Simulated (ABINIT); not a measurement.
Planning a run of ABINIT 10.8.3 on Cs2SnBr6 (Fm-3m). The input:

```
acell 3*1.0 Angstrom
rprim 
  -0.000000000000 5.493141607300 5.493141607300
  5.493141607300 0.000000000000 5.493141607300
  5.493141607300 5.493141607300 0.000000000000
ntypat 3
znucl 55 50 35
natom 9
typat 1 1 2 3 3 3 3 3 3
xred 
  0.750000000000 0.750000000000 0.750000000000
  0.250000000000 0.250000000000 0.250000000000
  0.000000000000 0.000000000000 0.000000000000
  0.239351610000 0.239351610000 0.760648390000
  0.760648390000 0.760648390000 0.239351610000
  0.760648390000 0.239351610000 0.239351610000
  0.239351610000 0.760648390000 0.239351610000
  0.239351610000 0.760648390000 0.760648390000
  0.760648390000 0.239351610000 0.760648390000
pp_dirpath "pseudos"
pseudos "Cs.upf, Sn.upf, Br.upf"
ecut 38
ngkpt 2 2 2
nshiftk 1
shiftk 0 0 0
kptopt 1
chksymbreak 0
istwfk *1
occopt 1
irdwfk 1
optdriver 99
bs_calctype 1
mbpt_sciss 2.551 eV
bs_loband 56
nband 73
bs_exchange_term 0
bs_coulomb_term 11
bs_coupling 0
bs_algorithm 1
bs_freq_mesh 0 8 0.05 eV
zcut 0.15 eV
ecuteps 3.6
ecutwfn 19
inclvkb 2
irdscr 1
indata_prefix "in"
outdata_prefix "out"
tmpdata_prefix "tmp"
```

```sh
OMP_NUM_THREADS=1 mpirun -n 4 abinit run.abi > log
```

**Question.** How long will it take on 4 MPI ranks of Arm Neoverse V1, shared host, and how much memory?

It took 38 s; on shared hardware allow 19 s to 77 s. Peak host memory was 1.7 GiB.

The matrix is small, so building the kernel's matrix elements and any screening outweighs its diagonalisation.

[Paths, hosts, dates, memory and timing lines, banners, echoed tables and standing remarks are left out of the program output.]

[Logs are printed without paths, hosts, clocks, repeated set-up lines and the standing remarks that a program may print on its own settings, such as how far it seeks lower states.]

[Runs of the session that timed out or met a known fault of the program may be left out.]

[Hosts, paths, dates, database ids (printed as entryN), source tags and the programs' standing remarks are cut or masked in the printed files.]

[G0W0 gaps are taken among the corrected bands and points alone; a level outside them can change the order at an edge.]

[Where the unnamed code stands beside ABINIT at settings called matched, ABINIT's density can come from a denser mesh and the files from another edition; pairs whose starting gaps differed by over 0.03 eV were left out, so agreement reads better than it is.]
